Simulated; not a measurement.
# Charge state −1 of K_Zn in ZnS (F-43m), part 2 of 2

Wanted: the geometry of K_Zn at charge −1 in ZnS (F-43m), and the states that it brings. We take a cell of 54 host atoms with 1 Zn taken out and 1 K put in.

Plane-wave PAW DFT, r2SCAN; relaxation and single points of a defect supercell at fixed charge in a uniform background.

So far: Starting point; Relaxing the atoms, r2SCAN.

### 3. Levels and charges at this geometry

Level of this step: plane-wave PAW DFT, r2SCAN; single point of a charged defect supercell on the structure relaxed with r2SCAN; PAW set soft_1.

The relaxed structure is kept and the sampling changed to a 2×2×2 shifted mesh. This run also reports how far each state near the gap is spread.

The sampling is now a 2×2×2 shifted mesh.

The input, qm1.point/input.yaml:

```yaml
crystal:
  checkpoint: "../qm1.relax.run"
  host: checkpoint
total_charge: -1
basis:
  ecutwfc: 500
  xc_grid: 2
hamiltonian:
  xc: r2scan
  pseudopotentials: { kind: paw, paw: { folder: soft_1 } }
kpoints:
  mp_grid: { grid: [2, 2, 2], shift: [0.5, 0.5, 0.5] }
scf:
  occupations: { method: fermi_dirac, width: 0.01 }
  max_iter: 80
output:
  forces: true
  eigenvalues: true
  charged_corrections:
    epsilon: 6.09
    static_epsilon: 9.21
    defect_position: [0.666667, 0.333333, 0.666667]
  eigenstates: { localisation: true }
  populations: true
  band_densities: [{ bands: [v1, v1] }, { bands: [c1, c1] }]
  write_density: true
  write_potential: true
  volumetric_format: npy
checkpoint:
  read: "../qm1.relax.run"
  write: "../qm1.point.run"
  compress: false
  write_wavefunctions: false
  write_every: 100000
```

Launch:

```console
dft run input.yaml --threads 4 --pin off --max-ram 15073MiB --backend cpu --events-out ev --progress --plain --runs-dir out
```

Numbers of over 12 decimals in the logs are rounded to 6 here.

The log of the run:

```text
[...]
crystal.checkpoint: the structure is that of <dir>, a `relax` run, at its step 6: its result, under r2scan at a charge of -1 e; 54 atoms read, 0 with a starting moment; crystal.structure_sha256 for this input is
[...]
Crystal: 54 atoms, lattice volume = 1057.178 Å³
Basis set: ecut = 500 eV, 26813 PW (Γ), exchange–correlation on 180×180×180 points (8 copies of the dense FFT grid, shifted against one another)
Bands: 296, of which v1, the nominal top of the filled ones, is band 242 counted from 1 (241 counted from 0)
Symmetry: 1 space group operations
[...]
k-points: 4 of 8 (time reversal used)
[...]
Stability of the state it starts from, as read at its close in the unpolarized treatment: not read negative (Ritz values of 1 − χ₀K, real part plus size of imaginary part, from 1.0 to 1.0, by its mixing steps under no symmetry)
[...]
SCF iter   8: F=-112511.451175 eV  HF=-112511.451175 eV  |F-HF|=7.88e-8  |Δ(HF+E_count)|=   5.11e-8  Δρ=2.95e-6  dr2=5.43e-8  dr2_τ=1.02e-9  ethr=2.07e-11  ⟨swp⟩=25.0  Hψ=14245  notcnv=0
SCF 1 converged in 8 iterations: F = -112511.451175 eV  dr2 = 5.43e-8
[...]
SCF converged after 8 iterations
Free energy (F): -112511.451175 eV
[...]
Internal energy: -112511.451175 eV  (E = F + TS)
E sigma→0 (E₀):  -112511.451175 eV
Fermi energy:    7.340199 eV
[...]
--- Forces (eV/Å), atoms counted from 1 ---
  atom   1  Zn     0.02731850     0.02637365     0.01728531
  atom   2  S     -0.04134792     0.02821609    -0.01649362
  [... 6 atoms left out ...]
  atom   9  Zn     0.03489638     0.00429748     0.03365512
  [... 1 atom left out ...]
  atom  11  Zn     0.02496155     0.02074678     0.01731749
  [... 10 atoms left out ...]
  atom  22  S      0.10639344     0.09658622     0.10460953
  [... 1 atom left out ...]
  atom  24  S     -0.02594470    -0.03749721     0.04286818
  [... 3 atoms left out ...]
  atom  28  S     -0.02916734     0.04264082    -0.02019734
  [... 11 atoms left out ...]
  atom  40  S      0.02995842    -0.02396538    -0.01806875
  [... 2 atoms left out ...]
  atom  43  Zn     0.02136406     0.02180631     0.01588453
  [... 3 atoms left out ...]
  atom  47  K     -0.03820673    -0.05175962    -0.05102908
  [... 3 atoms left out ...]
  atom  51  Zn     0.01654688     0.02287189     0.03379239
  [... 1 atom left out ...]
  atom  53  Zn     0.02737869     0.01733691     0.00533615
  [... 1 atom left out ...]
  max |Σ_I F_I| component: 2.46e-3 eV/Å
--- Charged-cell corrections in eV (Makov–Payne, q = -1.000 e, ε = 6.090 of the electrons, 9.210 with the ions) ---
[...]
E_corr1          = +0.335193  (monopole, q²α_M/2εL)
  F Makov-Payne    = n/a  (the rows are of the electrons' constant alone; dft place-levels tells what screens the charge)
[...]
--- Band table (eV) ---
[...]
[... further k-points left out ...]
--- Löwdin populations: 54 sites ---
  site symbol       q [e]
     0     Zn     10.6795
     1      S      7.1383
  [... 6 atoms left out ...]
     8     Zn     10.6669
  [... 1 atom left out ...]
    10     Zn     10.6684
  [... 10 atoms left out ...]
    21      S      7.2027
  [... 1 atom left out ...]
    23      S      7.2042
  [... 3 atoms left out ...]
    27      S      7.2002
  [... 11 atoms left out ...]
    39      S      7.1998
  [... 2 atoms left out ...]
    42     Zn     10.6681
  [... 3 atoms left out ...]
    46      K      8.3421
  [... 3 atoms left out ...]
    50     Zn     10.6669
  [... 1 atom left out ...]
    52     Zn     10.6684
  [... 1 atom left out ...]
  spilling = 0.010630 (of n_electrons = 484.000000)
--- Band densities, each state counted as filled ---
  window                                       electrons  max residual (eV)  cut levels
  bands: [v1, v1]                               2.000000             3.3e-9           0
  bands: [c1, c1]                               2.000000             2.1e-4           0
```

Wall time 3.7 min (4 threads of Arm Neoverse V1, shared host); peak memory 7.1 GiB; 14 min of CPU time.

The column dr2 measures how far the density is from self-consistency, as an energy; F and HF (Harris–Foulkes) agree once it is small.

Under r2SCAN at a 2×2×2 shifted mesh the largest force component on this structure is 0.11 eV/Å, so it isn't at rest in these settings.

From eigenstates.tsv, first k-point; energies on the run's zero. The participation number counts the atoms that a state is spread over, of 54; bands count from 0.

```
spin  band  energy (eV)  occupation  participation  largest share on  share
both   236        5.134        2.00           32.6               S24   0.06
both   237        5.384        2.00           33.8               S40   0.06
both   238        5.395        2.00           34.4               S24   0.07
both   239        5.704        2.00            4.9               S22   0.43
both   240        5.874        2.00            8.6               S40   0.23
both   241        5.909        2.00            7.6               S24   0.32
both   242        8.769        0.00           49.8              Zn19   0.03
both   243        9.463        0.00           43.0              Zn19   0.03
both   244        9.648        0.00           37.8              Zn21   0.08
both   245        9.763        0.00           49.4              Zn33   0.03
both   246        9.764        0.00           49.2               Zn3   0.03
```

Under r2SCAN at the first k-point of a 2×2×2 shifted mesh, the highest filled state is spread over 8 of 54 atoms, and the lowest empty one, 2.86 eV above it, is spread over 50 of 54 atoms.

Löwdin populations of the atoms near the centre, and their excess over far atoms of the same element, which can also hold differences between inequivalent host sites (the log counts sites from 0):

| atom | distance from the centre (Å) | electrons | excess |
| --- | --- | --- | --- |
| K47 | 0.05 | 8.342 | - |
| S40 | 2.71 | 7.200 | 0.059 |
| S28 | 2.71 | 7.200 | 0.059 |
| S22 | 2.76 | 7.203 | 0.062 |
| S24 | 2.77 | 7.204 | 0.063 |
| Zn53 | 3.83 | 10.668 | -0.011 |
| Zn11 | 3.83 | 10.668 | -0.011 |
| Zn43 | 3.84 | 10.668 | -0.011 |

Smooth density of the highest filled band in the ac plane at fractional y = 0.333, through the centre, with atoms of Zn and K within 0.45 Å of it.

Ten steps, logarithmic in the rise over the least value, from '0' (0.000 Å⁻³) to '9' (0.077 Å⁻³), each cell a mean:
```
21000010037850123320388400110000
00000011101441256765335201111000
00000011110000368998641100111110
00000011210000246898753100001121
00000001110000124567653100000111
00000000000000001223332100000000
20000000133200111135665211100113
64101110157630233335666422321136
65212222236630245542488523443213
11112323321210136665367632455310
21012323442101224676433321355422
32101222333101233355531100133323
43100111122100134333321000011123
22100000000000012221111000000111
20011100023100111101342100001223
74123321036520133322686210000246
76234542014530134553476200000014
33224442110210013454323210000000
01112224442100134443321100000010
00000135664200124665310000000110
00000124565200002466531000000000
00000012333101221133321000000000
00000000266203454212663000000000
20000000279832455422797300000002
```
Columns run along a (11.4 Å), rows up along c (11.4 Å). Atoms in or near the plane, at fractional coordinates: Zn at (0.00, 0.00), Zn at (0.00, 0.33), Zn at (0.00, 0.66), Zn at (0.33, 0.00), Zn at (0.33, 0.33), Zn at (0.33, 0.67), Zn at (0.67, 0.00), Zn at (0.67, 0.33), K at (0.66, 0.67).

Smooth density of the lowest empty band in the ac plane at fractional y = 0.333, through the centre, with atoms of Zn and K within 0.45 Å of it.

Values in units of 1e-3 Å⁻³, 13 rows by 16 columns, each cell a mean:
```
4.1 1.5 1.7 2.7 1.3 4.0 2.6 1.5 1.6 1.0 2.6 3.3 2.0 1.9 1.8 1.8
1.8 1.8 1.7 4.9 1.8 3.0 4.5 2.2 0.6 0.7 1.4 3.7 3.4 1.5 3.0 1.8
1.7 1.7 1.5 1.5 1.3 2.9 4.0 2.9 1.0 0.3 0.5 1.8 3.3 3.2 1.8 1.6
2.7 2.0 1.4 1.7 2.3 4.4 4.6 2.9 1.2 0.5 1.2 0.6 1.6 2.9 3.8 2.9
4.8 1.1 0.8 0.6 0.7 6.0 2.5 1.8 0.7 0.4 1.1 1.3 0.5 0.8 1.6 2.6
1.1 0.9 0.9 1.5 1.0 0.9 1.5 1.4 1.2 0.4 0.4 0.6 0.5 0.4 1.0 1.2
1.7 1.5 1.4 1.3 1.1 1.3 1.6 2.0 2.4 1.0 1.2 1.9 2.0 1.4 1.0 1.6
1.7 1.5 1.7 2.4 2.2 2.5 2.5 1.8 1.6 1.5 2.4 4.2 3.9 3.8 3.7 2.0
5.0 0.9 1.1 1.8 2.2 8.5 2.8 1.7 1.2 0.9 5.7 4.7 3.6 2.6 3.2 3.8
1.3 0.6 0.7 1.9 1.4 2.0 2.5 1.4 1.3 0.9 0.5 1.9 1.7 1.7 2.3 1.2
1.2 1.3 0.7 1.1 1.4 1.4 2.1 1.7 1.4 1.1 0.6 1.4 1.6 2.0 4.5 2.4
1.8 1.8 1.4 0.9 0.5 0.9 1.5 1.6 1.2 0.6 1.0 1.8 1.7 1.5 1.3 1.1
5.0 2.3 1.4 1.3 1.4 4.9 1.8 1.8 1.5 1.0 4.6 2.9 2.1 1.5 2.2 3.9
```
Columns run along a (11.4 Å), rows up along c (11.4 Å). Atoms in or near the plane, at fractional coordinates: Zn at (0.00, 0.00), Zn at (0.00, 0.33), Zn at (0.00, 0.66), Zn at (0.33, 0.00), Zn at (0.33, 0.33), Zn at (0.33, 0.67), Zn at (0.67, 0.00), Zn at (0.67, 0.33), K at (0.66, 0.67).

Electrostatic potential energy in the ac plane at fractional y = 0.333, through the centre, with atoms of Zn and K within 0.45 Å of it. With pseudopotentials it is smooth inside the atoms' cores, unlike the true potential.

Ten even steps from '0' (-57 eV) to '9' (10 eV), each cell a mean:
```
01489999851026998998410379999962
54689878887557998889865689887887
99999876799999999999999999976789
99999988889999999999999999998789
99999999999999999999999999999999
89999999878999999987789999999888
47999998533589999985346899999742
02699999510048999985223689999730
00489999841026999998533589999962
54689878886457999999876689999997
99999876799999998899999999999889
99999988889999999889999999999889
99999999999999999999999999999999
99999999878999999998889999999988
47999998632589999985336999999742
02699999610048999984001599999730
00489999851026999997300379999962
54689877887557998788854579887897
98899876799999998768998899976789
99999988889999999888999999998789
99999999999999999999999999999999
99999999878999999997789999999888
47999998522589999984226899999732
02799999510048999984001589999720
```
Columns run along a (11.4 Å; values clipped at the 3rd and 97th percentile), rows up along c (11.4 Å). Atoms in or near the plane, at fractional coordinates: Zn at (0.00, 0.00), Zn at (0.00, 0.33), Zn at (0.00, 0.66), Zn at (0.33, 0.00), Zn at (0.33, 0.33), Zn at (0.33, 0.67), Zn at (0.67, 0.00), Zn at (0.67, 0.33), K at (0.66, 0.67).

From the caveats of place-levels on the r2SCAN run of this state at a 2×2×2 shifted mesh, each cut to its opening words:

- charge −1: it parts from the run at its places by a charge that spreads by about 2 Å along one vector (1.6 Å or more is wide), by its potential at epsilon 6.09, taken for [...]
- charge −1: its alignment with the host at atomic sites is doubtful: the mean over the far sites moves by +0.2342 eV from their farther parts to their nearer, more than [...]

### 4. Outcome

```json
{
  "charge": "−1",
  "total moment": "none, the run has no spin polarisation",
  "energy gained in the first finished relaxation of this state as set up": "3.80 eV, from the randomly displaced start",
  "largest displacement from the ideal sites": "0.44 Å",
  "neighbours of K47": "S 2.73, S 2.73, S 2.73, S 2.75, Zn 3.81, Zn 3.82, Zn 3.82, Zn 3.83, Zn 3.84, Zn 3.85, Zn 3.85, Zn 3.85, Zn 3.85, Zn 3.87 Å",
  "move of K47 off its site": "0.05 Å",
  "highest filled state at the first k-point": "spread over 8 of 54 atoms",
  "lowest empty state at the first k-point": "2.86 eV above it, spread over 50 of 54 atoms"
}
```

At charge −1 the cell relaxes by 3.80 eV from its start (a figure that depends in part on that start) in its first finished relaxation; after the last one (r2SCAN) atoms stand up to 0.44 Å from the ideal sites; at the first k-point the highest filled state is spread over 8 of 54 atoms and the lowest empty one lies 2.86 eV above it. place-levels (r2SCAN) holds charge −1 at 0 μB, and puts (0/−1) at 0.52 eV above the valence top, with a gap of 2.70 eV. The energy fell by 3.800 eV from the randomly displaced start; against the sites as typed, S24 ends farthest off, by 0.44 Å, once the mean shift is taken out. Against a neutral run at the same places, place-levels reads the difference in charge as wide (1.95 Å where it is widest against the cell, wide from 1.62 Å); the carrier so read can be that of either run. Keep in mind: r2SCAN makes the gap too small and tends to spread out bound carriers; force components of up to 0.11 eV/Å remain in a run at the final settings.

[Logs are printed without paths, hosts, clocks, repeated set-up lines and the standing remarks that a program may print on its own settings, such as how far it seeks lower states.]

[Hosts, paths, dates, database ids (printed as entryN), source tags and the programs' standing remarks are cut or masked in the printed files.]

[A defect's name tells the site on which it was built; relaxed atoms can leave that site.]

[For some hosts the program warned that the k-mesh of the response run may be too coarse for force constants and the static dielectric constant; such warnings are not shown here.]
